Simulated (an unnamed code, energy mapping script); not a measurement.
# EuAl4: J from the energies of magnetic orders

Aim: the exchange couplings of EuAl4 from the energies of a few collinear orders, and the ordering temperature that they give.

Program: the unnamed code. Level of theory: PBE with U = 6 eV on Eu f, ortho-atomic projectors; plane waves, U on orthogonalised atomic orbitals unless named otherwise, collinear spin, no spin–orbit coupling. Results are calculated unless marked as measured.

### Step 1. The starting structure

The structure is tetragonal, space group I4/mmm (No. 139). Conventional cell: a = 4.336 Å, b = 4.336 Å, c = 11.192 Å, α = 90.00°, β = 90.00°, γ = 90.00°. Nearest to Eu lie 16 Al at 3.32 to 3.54 Å. Nearest to Al lie 8 Al at 2.65 to 3.07 Å and 4 Eu at 3.54 Å. Nearest to Al lie 5 Al at 2.56 to 2.65 Å and 4 Eu at 3.32 Å. Farther neighbours are not listed.

The cell comes from a database of computed structures, and need not be the one that the compound takes in experiment.

The U corrects the self-interaction that lets semilocal functionals spread d and f electrons too far. Its value here is typed, not computed.

### Step 2. Which atoms carry moments

One run in the crystal's own cell, under PBE with U = 5.4 eV on Eu f, ortho-atomic projectors, shows which elements keep a moment. Transition or f elements with 0.3 μB or more enter the spin model; moments induced on other atoms do not.

File input.yaml:

```yaml
crystal:
  lattice:
    - [-2.16793605, 2.16793605, 5.59596076]
    - [2.16793605, -2.16793605, 5.59596076]
    - [2.16793605, 2.16793605, -5.59596076]
  atoms:
    - { symbol: Eu, position: [0.0, 0.0, 0.0], spin: 7.0 }
    - { symbol: Al, position: [0.75, 0.25, 0.5] }
    - { symbol: Al, position: [0.25, 0.75, 0.5] }
    - { symbol: Al, position: [0.61421814, 0.61421814, 0.0] }
    - { symbol: Al, position: [0.38578186, 0.38578186, 0.0] }
magnetization:
  spin_polarized: true
kpoints:
  mp_grid: { grid: [10, 10, 10] }
hamiltonian:
  xc: pbe
  hubbard:
    sites: [{ species: Eu, l: f, u_eff: 5.4 }]
    projectors: ortho-atomic
scf:
  occupations: { method: fermi_dirac, width: 0.1 }
output:
  eigenvalues: true
```

Run with:

```bash
dft run input.yaml --threads 4 --pin off --max-ram 8192MiB --backend cpu --events-out ev --progress --plain --runs-dir out
```

Numbers of over 12 decimals in the logs are rounded to 6 here.

Output:

```text
basis.fft_grid_basis auto: the FFT boxes are laid along the combinations [[1, 0, 1], [0, 1, 1], [0, 0, 1]] of the cell's own vectors, 4.336, 4.336 and 6.381 Å long. The dense box has 30×30×45 points. Along the cell's own vectors, as sized, it would have 45×45×45, 2.25 times as many. Of the 16 symmetry operations that the crystal satisfies within crystal.symmetry.tolerance (time reversal apart; of a slab, those that k [...]
Engine: dft, aarch64-unknown-linux-gnu
Pseudopotentials: kind: paw
Pseudopotential: Eu, paw, valence charge 17, recommended cutoff 420 eV (normal), Eu.paw
Pseudopotential: Al, paw, valence charge 3, recommended cutoff 420 eV (normal), Al.paw
Functional definition: PBE
  parameter kappa = 0.804
  parameter beta = 0.066725
  exchange = pbe_x(kappa = kappa, mu = beta*pi^2/3)
  correlation = pbe_c(beta = beta)
Crystal: 5 atoms, lattice volume = 105.203 Å³
Basis set: ecut = 420 eV, 2059 PW (Γ), FFT grids on a1+a3, a2+a3, a3
Bands: 28, of which v1, the nominal top of the filled ones, is band 15 counted from 1 (14 counted from 0)
Symmetry: 16 space group operations
Space group: I4/mmm (ITA 139), of the structure as read, at distance tolerance 4.7e-5 Å
Magnetic group: BNS 139.531 (UNI 1191), of the structure as read, at distance tolerance 4.7e-5 Å
k-points: 102 of 1000
Non-local potential: Eu, projectors of the file, l = 0: 3, l = 1: 2, l = 2: 2, l = 3: 3
Non-local potential: Al, projectors of the file, l = 0: 2, l = 1: 2, l = 2: 1
PAW form: soft (Blöchl's): semilocal exchange-correlation on the pseudo side does not see the compensation charge
PAW one-centre angular grid: Eu, 590 points (default); XC on 64 Gauss nodes
PAW one-centre angular grid: Al, 110 points (default); XC on 64 Gauss nodes
Initial density: superposition of atomic densities (chi_scale 0.1, normalization cell)
Initial wavefunctions: pseudopotential atomic-orbital guess
Functional: x = pbe(κ = 0.804, μ = 0.219515), c = pbe(β = 0.066725)
SCF iter   1: F=—  HF=-10916.322832 eV  |F-HF|=—  |Δ(HF+E_count)|=         —  Δρ=3.40e-2 (↑3.40e-2 ↓2.33e-2)  dr2=1.32e0  dr2_m=4.47e-1  M=6.951 μB ∫|m|=7.048 μB  β_m=0.30  ethr=3.10e-3  ⟨swp⟩=7.1  Hψ=32498  notcnv=0  defer=77
preconditioner: auto → Kerker (q_TF=auto, 2.201 Å⁻¹)  [metal: Δε(μ)=0.006 eV  Ē_g=8.073 eV  σ=0.100 eV  W_gap=0.02  n_scr=14 (ndim 8)  ℏωp=16.6 eV  f_vac=0.000  D(μ)=1.89/eV (n_scr^D=10)]
spin=Collinear: Kerker preconditioning applied to the charge; magnetization (m = ρ↑ − ρ↓) channel mixes plain (no charge-response kernel on spin).
SCF iter   2: F=—  HF=-10916.526919 eV  |F-HF|=—  |Δ(HF+E_count)|=   2.04e-1  Δρ=2.21e-2 (↑2.21e-2 ↓1.63e-2)  dr2=5.93e-1  dr2_m=2.02e-1  M=6.976 μB ∫|m|=7.098 μB  β_m=0.52  ethr=3.10e-3  ⟨swp⟩=3.0  Hψ=10892  notcnv=0  defer=1
[...]
SCF iter   2: F=—  HF=-10917.569015 eV  |F-HF|=—  |Δ(HF+E_count)|=   1.10e-4  Δρ=3.97e-4 (↑3.97e-4 ↓1.02e-4)  dr2=4.64e-4  dr2_m=2.72e-5  M=7.056 μB ∫|m|=7.260 μB  β_m=0.30  ethr=5.09e-8  ⟨swp⟩=3.1  Hψ=11729  notcnv=0
SCF iter   3: F=—  HF=-10917.568930 eV  |F-HF|=—  |Δ(HF+E_count)|=   8.58e-5  Δρ=8.11e-5 (↑8.11e-5 ↓6.90e-5)  dr2=1.15e-4  dr2_m=8.30e-8  M=7.055 μB ∫|m|=7.259 μB  β_m=0.33  ethr=5.09e-8  ⟨swp⟩=2.0  Hψ=8942  notcnv=0
SCF iter   4: F=—  HF=-10917.568914 eV  |F-HF|=—  |Δ(HF+E_count)|=   1.61e-5  Δρ=5.30e-5 (↑5.30e-5 ↓4.77e-5)  dr2=4.70e-5  dr2_m=4.31e-7  M=7.055 μB ∫|m|=7.259 μB  β_m=0.60  ethr=5.09e-8  ⟨swp⟩=2.2  Hψ=8083  notcnv=0
SCF iter   5: F=—  HF=-10917.568901 eV  |F-HF|=—  |Δ(HF+E_count)|=   1.24e-5  Δρ=1.99e-5 (↑1.99e-5 ↓1.01e-5)  dr2=6.93e-7  dr2_m=8.79e-8  M=7.055 μB ∫|m|=7.259 μB  β_m=0.80  ethr=5.09e-8  ⟨swp⟩=2.0  Hψ=7452  notcnv=0
SCF iter   6: F=-10917.568901 eV  HF=-10917.568901 eV  |F-HF|=4.20e-9  |Δ(HF+E_count)|=   4.54e-8  Δρ=1.91e-6 (↑1.70e-6 ↓1.91e-6)  dr2=8.41e-9  dr2_m=9.30e-10  M=7.055 μB ∫|m|=7.259 μB  ethr=3.45e-10  ⟨swp⟩=3.8  Hψ=24074  notcnv=0
SCF 1 converged in 6 iterations: F = -10917.568901 eV  dr2 = 8.41e-9
[...]
SCF converged after 13 iterations (7 of them in the search for the orbital order of the open f shells)
Magnetization: 7.0547 μB (18.0274 up, 10.9726 down)
Absolute magnetization: 7.2596 μB (∫|ρ↑−ρ↓|, with the PAW one-centre terms)
Spin contamination: 0.0771 ħ² per cell (⟨S²⟩ above its minimum at these occupations)
Per-site moments (μB) at R_I (Å): [(6.927315, 1.370220), (-0.017758, 1.092098), (-0.017758, 1.092098), (-0.011241, 1.054614), (-0.011241, 1.054614)]
Free energy (F): -10917.568901 eV
Harris-Foulkes:  -10917.568901 eV  (|F-HF|=4.20e-9)
Internal energy: -10917.516738 eV  (E = F + TS)
E sigma→0 (E₀):  -10917.542820 eV
Entropy (-TS):   -0.052163 eV (-10.433 meV/atom)
Fermi energy:    8.500672 eV
--- Per-component energies (eV) ---
  E_band       = -9.826951
  E_kinetic    = 440.878603
  E_local      = -2480.801377  (includes V_loc(G=0)·N_el)
  E_nonlocal   = 520.513565
  E_hartree    = 1042.514882
  E_xc         = -334.914950
  E_vxc        = -317.081087  (∫ρ·V_xc dr)
  E_hubbard    = 0.228987  (on-site DFT+U / exact-exchange correction)
  E_vhub       = -18.255567  (the Hubbard potential's part of the band-sum identity)
  E_paw        = -8260.326843  (= ΣΔE_a)
  E_vpaw       = -240.112188  (= ΣTr[D̂ρ^β])
  E_aug_tail   = -0.000009  (compensation charges beyond the density's cutoff)
  E_ewald      = -1845.609596
  E_smearing   = -0.052163  (= −TS)
  E_closure    = 0.000000  (closes the sum)
  Σ components = -10917.568901   (vs F -10917.568901, Δ=0.00e0)
--- Band table (eV; the first three rows and the last of 204) ---
  k-point 0 ↑: bands = [... 11 lower, 6.5346, 6.6325, 6.6325, 6.6488, 6.6656, 7.7042, 7.7575, 9.0107, ... 9 higher]
  k-point 1 ↑: bands = [... 11 lower, 6.5770, 6.6267, 6.6351, 6.6492, 6.6785, 7.3523, 8.2371, 8.6377, ... 9 higher]
  k-point 2 ↑: bands = [... 11 lower, 6.6052, 6.6264, 6.6429, 6.6450, 6.6808, 6.8194, 7.1269, 10.1041, ... 9 higher]
  k-point 101 ↓: bands = [... 11 lower, 9.4978, 9.4978, 10.1920, 10.6070, 11.4661, 11.9670, 11.9670, 12.2835, ... 9 higher]
Occupation matrices written to <dir>
```

The job ended after 22 s (4 threads of Arm Neoverse V2, shared host; peak memory 0.78 GiB; 80 s of CPU time).

Reading the cycles: dr2 is the Hartree energy of the density residual (eV), the measure of convergence; HF is the Harris–Foulkes estimate of the energy, which meets the free energy F at convergence.

Spin moment in the sphere by atom:

```csv
atom,spin moment in the sphere (μB)
Eu1,6.93
Al2,-0.02
Al3,-0.02
Al4,-0.01
Al5,-0.01
```

The run ends ferromagnetic; Eu carries the moments.

### Step 3. Seed run in the crystal's own cell

A corrected shell can settle in several orbital fillings. One parallel run, with an occupation width a fifth wider than the orders use, therefore is to supply the occupation matrices. All orders start from them.

Changes to input.yaml since step 2:

```diff
@@ -18,6 +18,6 @@
   hubbard:
-    sites: [{ species: Eu, l: f, u_eff: 5.4 }]
+    sites: [{ species: Eu, l: f, u_eff: 6.0 }]
     projectors: ortho-atomic
 scf:
-  occupations: { method: fermi_dirac, width: 0.1 }
+  occupations: { method: fermi_dirac, width: 0.12 }
 output:
```

Output:

```text
[...]
Crystal: 5 atoms, lattice volume = 105.203 Å³
Basis set: ecut = 420 eV, 2059 PW (Γ), FFT grids on a1+a3, a2+a3, a3
Bands: 28, of which v1, the nominal top of the filled ones, is band 15 counted from 1 (14 counted from 0)
Symmetry: 16 space group operations
[...]
k-points: 102 of 1000
[...]
SCF iter   1: F=—  HF=-10916.229137 eV  |F-HF|=—  |Δ(HF+E_count)|=         —  Δρ=3.58e-2 (↑3.58e-2 ↓2.33e-2)  dr2=1.46e0  dr2_m=4.68e-1  M=6.967 μB ∫|m|=7.067 μB  β_m=0.30  ethr=3.10e-3  ⟨swp⟩=7.0  Hψ=32452  notcnv=0  defer=75
[...]
SCF iter   8: F=-10917.556118 eV  HF=-10917.556118 eV  |F-HF|=3.53e-9  |Δ(HF+E_count)|=   6.00e-9  Δρ=1.55e-6 (↑1.55e-6 ↓9.75e-7)  dr2=6.44e-9  dr2_m=5.15e-10  M=7.061 μB ∫|m|=7.261 μB  ethr=1.44e-10  ⟨swp⟩=1.0  Hψ=13035  notcnv=0
SCF 1 converged in 8 iterations: F = -10917.556118 eV  dr2 = 6.44e-9
[...]
SCF converged after 15 iterations (7 of them in the search for the orbital order of the open f shells)
an eigenvalue changed by more than its tolerance at an iteration that met the thresholds in force, so the SCF went on 1 time: the last check found none over its tolerance
Magnetization: 7.0609 μB (18.0304 up, 10.9696 down)
Absolute magnetization: 7.2621 μB (∫|ρ↑−ρ↓|, with the PAW one-centre terms)
[...]
Per-site moments (μB) at R_I (Å): [(6.935503, 1.370220), (-0.017372, 1.092098), (-0.017372, 1.092098), (-0.011137, 1.054614), (-0.011137, 1.054614)]
Free energy (F): -10917.556118 eV
[...]
Internal energy: -10917.481006 eV  (E = F + TS)
E sigma→0 (E₀):  -10917.518562 eV
Entropy (-TS):   -0.075112 eV (-15.022 meV/atom)
Fermi energy:    8.488772 eV
[...]
--- Band table (eV; the first three rows and the last of 204) ---
  k-point 0 ↑: bands = [... 11 lower, 6.3187, 6.4090, 6.4090, 6.4314, 6.4390, 7.6605, 7.7621, 9.0107, ... 9 higher]
  k-point 1 ↑: bands = [... 11 lower, 6.3754, 6.4038, 6.4122, 6.4330, 6.4608, 7.3496, 8.2228, 8.6262, ... 9 higher]
  k-point 2 ↑: bands = [... 11 lower, 6.3871, 6.4079, 6.4247, 6.4320, 6.4612, 6.8000, 7.0639, 10.1040, ... 9 higher]
  k-point 101 ↓: bands = [... 11 lower, 9.4995, 9.4995, 10.1956, 10.6134, 11.4713, 11.9784, 11.9784, 12.2958, ... 9 higher]
Occupation matrices written to <dir>
```

Elapsed: 23 s, on 4 threads; peak memory 0.78 GiB.

Numbers from this step:

```
final state                       : ferromagnetic
electrons in the corrected shells : 6.938 e
largest moment                    : 6.936 μB
```

### Step 4. Parallel start in cell A (10 atoms)

Each cell gets its own parallel run on the same mesh, so that most of the mesh error cancels in the differences.

File input.yaml:

```yaml
crystal:
  lattice:
    - [4.3358721, 0.0, 0.0]
    - [-2.16793605, 2.16793605, 5.59596076]
    - [0.0, -8.6717442, 0.0]
  atoms:
    - { symbol: Eu, position: [0.0, 0.0, 0.5], spin: 7.0 }
    - { symbol: Eu, position: [0.0, 0.0, 0.0], spin: 7.0 }
    - { symbol: Al, position: [0.25, 0.5, 0.375] }
    - { symbol: Al, position: [0.25, 0.5, 0.875] }
    - { symbol: Al, position: [0.75, 0.5, 0.625] }
    - { symbol: Al, position: [0.75, 0.5, 0.125] }
    - { symbol: Al, position: [0.61421814, 0.22843628, 0.80710907] }
    - { symbol: Al, position: [0.61421814, 0.22843628, 0.30710907] }
    - { symbol: Al, position: [0.38578186, 0.77156372, 0.69289093] }
    - { symbol: Al, position: [0.38578186, 0.77156372, 0.19289093] }
magnetization:
  spin_polarized: true
kpoints:
  mp_grid: { grid: [8, 8, 4] }
hamiltonian:
  xc: pbe
  hubbard:
    sites:
      - { species: Eu, l: f, u_eff: 6.0 }
      - { site: 0, l: f, u_eff: 6.0, starting_ns: [{ spin: up, occupation_matrix: eu1_major }, { spin: down, occupation_matrix: eu1_minor }] }
      - { site: 1, l: f, u_eff: 6.0, starting_ns: [{ spin: up, occupation_matrix: eu1_major }, { spin: down, occupation_matrix: eu1_minor }] }
    projectors: ortho-atomic
    occupation_matrices:
      eu1_major:
        matrix:
          - [0.993, 0.0, 0.0, 0.0, 0.0, 0.0, 0.0]
          - [0.0, 0.99, 0.0, 0.0, 0.0, 0.0, 0.0]
          - [0.0, 0.0, 0.99, 0.0, 0.0, 0.0, 0.0]
          - [0.0, 0.0, 0.0, 0.992, 0.0, 0.0, 0.0]
          - [0.0, 0.0, 0.0, 0.0, 0.985, 0.0, 0.0]
          - [0.0, 0.0, 0.0, 0.0, 0.0, 0.99, 0.0]
          - [0.0, 0.0, 0.0, 0.0, 0.0, 0.0, 0.99]
      eu1_minor:
        matrix:
          - [0.001, 0.0, 0.0, 0.0, 0.0, 0.0, 0.0]
          - [0.0, 0.001, 0.0, 0.0, 0.0, 0.0, 0.0]
          - [0.0, 0.0, 0.001, 0.0, 0.0, 0.0, 0.0]
          - [0.0, 0.0, 0.0, 0.001, 0.0, 0.0, 0.0]
          - [0.0, 0.0, 0.0, 0.0, 0.002, 0.0, 0.0]
          - [0.0, 0.0, 0.0, 0.0, 0.0, 0.001, 0.0]
          - [0.0, 0.0, 0.0, 0.0, 0.0, 0.0, 0.001]
scf:
  occupations: { method: fermi_dirac, width: 0.1 }
output:
  eigenvalues: true
  write_density: true
  write_potential: true
  elf: true
  volumetric_format: npy
```

Output:

```text
[...]
Crystal: 10 atoms, lattice volume = 210.406 Å³
Basis set: ecut = 420 eV, 4115 PW (Γ)
Bands: 46, of which v1, the nominal top of the filled ones, is band 29 counted from 1 (28 counted from 0)
Symmetry: 8 space group operations
[...]
k-points: 78 of 256
[...]
Starting moments: Σ|m| = 14 μB on 2 of 10 sites
[...]
SCF iter   1: F=—  HF=-21831.414654 eV  |F-HF|=—  |Δ(HF+E_count)|=         —  Δρ=1.99e-1 (↑1.99e-1 ↓1.52e-1)  dr2=5.35e0  dr2_m=5.88e1  M=14.676 μB ∫|m|=15.158 μB  β_m=1.00  ethr=3.10e-3  ⟨swp⟩=8.6  Hψ=37030  notcnv=0
[...]
SCF iter   7: F=—  HF=-21834.492507 eV  |F-HF|=—  |Δ(HF+E_count)|=   7.65e-1  Δρ=2.35e-3 (↑2.35e-3 ↓1.59e-3)  dr2=2.40e-3  dr2_m=7.39e-3  M=14.115 μB ∫|m|=14.502 μB  β_m=0.30  ethr=2.16e-5  ⟨swp⟩=2.2  Hψ=12680  notcnv=0  defer=526
[...]
spin-set hold released at iteration 7 (site moments contracting): the magnetisation degrees of freedom join the quasi-Newton model from the next iteration; the mixer history was flushed
SCF iter   8: F=—  HF=-21834.800578 eV  |F-HF|=—  |Δ(HF+E_count)|=   3.08e-1  Δρ=1.63e-3 (↑1.22e-3 ↓1.63e-3)  dr2=3.58e-4  dr2_m=3.88e-3  M=14.122 μB ∫|m|=14.508 μB  β_m=0.65  ethr=4.14e-6  ⟨swp⟩=2.1  Hψ=11698  notcnv=0  defer=524
[...]
SCF iter  13: F=-21835.102341 eV  HF=-21835.102341 eV  |F-HF|=7.41e-9  |Δ(HF+E_count)|=   1.47e-7  Δρ=1.67e-6 (↑1.31e-6 ↓1.67e-6)  dr2=1.08e-8  dr2_m=2.29e-9  M=14.127 μB ∫|m|=14.510 μB  ethr=1.72e-10  ⟨swp⟩=16.4  Hψ=45711  notcnv=0
the search or the solves at the SCF's close seem to have found levels that the self-consistency loop had missed (the run counts 1). By its estimate they hold under 1e-12 electrons; where the run keeps them, the occupations were computed again with them
SCF 1 converged in 13 iterations: F = -21835.102341 eV  dr2 = 1.08e-8
[...]
SCF converged after 13 iterations
Magnetization: 14.1273 μB (36.0637 up, 21.9363 down)
Absolute magnetization: 14.5112 μB (∫|ρ↑−ρ↓|, with the PAW one-centre terms)
[...]
Per-site moments (μB) at R_I (Å): [(6.935051, 1.370220), (6.935051, 1.370220), (-0.016004, 1.092098), (-0.016004, 1.092098), (-0.016004, 1.092098), (-0.016004, 1.092098), (-0.011046, 1.054614), (-0.011046, 1.054614), (-0.011046, 1.054614), (-0.011046, 1.054614)]
Free energy (F): -21835.102341 eV
[...]
Internal energy: -21835.004492 eV  (E = F + TS)
E sigma→0 (E₀):  -21835.053416 eV
Entropy (-TS):   -0.097849 eV (-9.785 meV/atom)
Fermi energy:    8.503664 eV
[...]
--- Specified on-site occupations, and those of the state reported ---
  electrons in the specified blocks: 13.8760 specified, 13.8762 found
  site 0 (l=f) ↑: largest change of an orbital's occupation 0.0006; electrons 6.9300 specified, 6.9303 found; spectral distance 0.0009
[...]
site 0 (l=f) ↓: largest change of an orbital's occupation 0.0005; electrons 0.0080 specified, 0.0078 found; spectral distance 0.0010
[...]
--- Band table (eV; the first three rows and the last of 156) ---
  k-point 0 ↑: bands = [... 25 lower, 6.4122, 6.4122, 6.4342, 6.4427, 6.4447, 6.4588, 7.0822, 7.6594, ... 13 higher]
  k-point 1 ↑: bands = [... 25 lower, 6.4171, 6.4181, 6.4250, 6.4399, 6.4401, 6.5024, 7.0397, 7.0584, ... 13 higher]
  k-point 2 ↑: bands = [... 25 lower, 6.4119, 6.4167, 6.4167, 6.4542, 6.4542, 6.7389, 6.7389, 6.7567, ... 13 higher]
  k-point 77 ↓: bands = [... 25 lower, 9.8288, 10.8234, 10.8234, 11.6672, 11.6672, 12.2517, 12.2517, 12.8065, ... 13 higher]
Occupation matrices written to <dir>
```

Elapsed: 45 s, on 4 threads; peak memory 1.6 GiB; 2.7 min of CPU time.

Spin moment in the sphere by atom:

```csv
atom,spin moment in the sphere (μB)
Eu1,6.94
Eu2,6.94
Al3,-0.02
Al4,-0.02
Al5,-0.02
Al6,-0.02
Al7,-0.01
Al8,-0.01
Al9,-0.01
Al10,-0.01
```

The run ends ferromagnetic.

Spin density in the ac plane at fractional y = 0.500, with atoms of Al within 0.2 Å of it.

Ten even steps from '_' (-1.93 × 1e-3 e/Å³) to '@' (2.11 × 1e-3 e/Å³), each cell a mean:
```
..____________::--==++++==::
..__..::..____::++##%%%%**==
....::::::..__--**%%@@@@##++
..__..::::..__::++%%@@@@##==
..____....____::==******++--
................::::----::::
::--==++++==::..____________
::++##%%%%**==..__..::..____
--**%%@@@@##++....::::::..__
::++%%@@@@##==..__..::::..__
::==******++--..____....____
..::::----::::..............
..____________::--==++++==::
..__..::..____::++##%%%%**==
....::::::..__--**%%@@@@##++
..__..::::..__::++%%@@@@##==
..____....____::==******++--
................::::----::::
::--==++++==::..____________
::++##%%%%**==..__..::..____
--**%%@@@@##++....::::::..__
::++%%@@@@##==..__..::::..__
::==******++--..____....____
..::::----::::..............
```
Columns run along a (4.3 Å), rows up along c (8.7 Å). Atoms in or near the plane, at fractional coordinates: Al at (0.25, 0.38), Al at (0.25, 0.88), Al at (0.75, 0.62), Al at (0.75, 0.12).

ELF in the ac plane at fractional y = 0.500, with atoms of Al within 0.2 Å of it. It is the smooth field of the valence electrons, not physical close to the nuclei.

Ten even steps from '_' (0.07) to '@' (0.60), each cell a mean:
```
@@@@%%****@@@@@@%%%%%%%%%%@@
@@##..____--%%@@%%******##%%
@@==__::::__**@@%%**++++**%%
@@++__..__..##@@%%**++++##%%
@@@@++::--**@@@@%%######%%%%
@@@@@@@@@@@@@@@@@@@@@@@@@@@@
@@%%%%%%%%%%@@@@@@%%****@@@@
@@%%******##%%@@##..____--%%
@@%%**++++**%%@@==__--::__**
@@%%**++++##%%@@++__..__..##
@@%%######%%%%@@@@++::--**@@
@@@@@@@@@@@@@@@@@@@@@@@@@@@@
@@@@%%****@@@@@@%%%%%%%%%%@@
@@##..____--%%@@%%******##%%
@@==__::::__**@@%%**++++**%%
@@++__..__..##@@%%**++++##%%
@@@@++::--**@@@@%%######%%%%
@@@@@@@@@@@@@@@@@@@@@@@@@@@@
@@%%%%%%%%%%@@@@@@%%****@@@@
@@%%******##%%@@##..____--%%
@@%%**++++**%%@@==__--::__**
@@%%**++++##%%@@++__..__..##
@@%%######%%%%@@@@++::--**@@
@@@@@@@@@@@@@@@@@@@@@@@@@@@@
```
Columns run along a (4.3 Å), rows up along c (8.7 Å). Atoms in or near the plane, at fractional coordinates: Al at (0.25, 0.38), Al at (0.25, 0.88), Al at (0.75, 0.62), Al at (0.75, 0.12).

(Continued in part 2 of 3.)

[Logs and program files are shortened in this print: banners, set-up blocks, solver, clock and traceback lines can be left out without a mark of their own.]

[Logs are printed without paths, hosts, clocks, repeated set-up lines and the standing remarks that a program may print on its own settings, such as how far it seeks lower states.]

[Hosts, paths, dates, database ids (printed as entryN), source tags and the programs' standing remarks are cut or masked in the printed files.]

[Where a cell is said to come from a database of computed structures, the database is the Materials Project.]
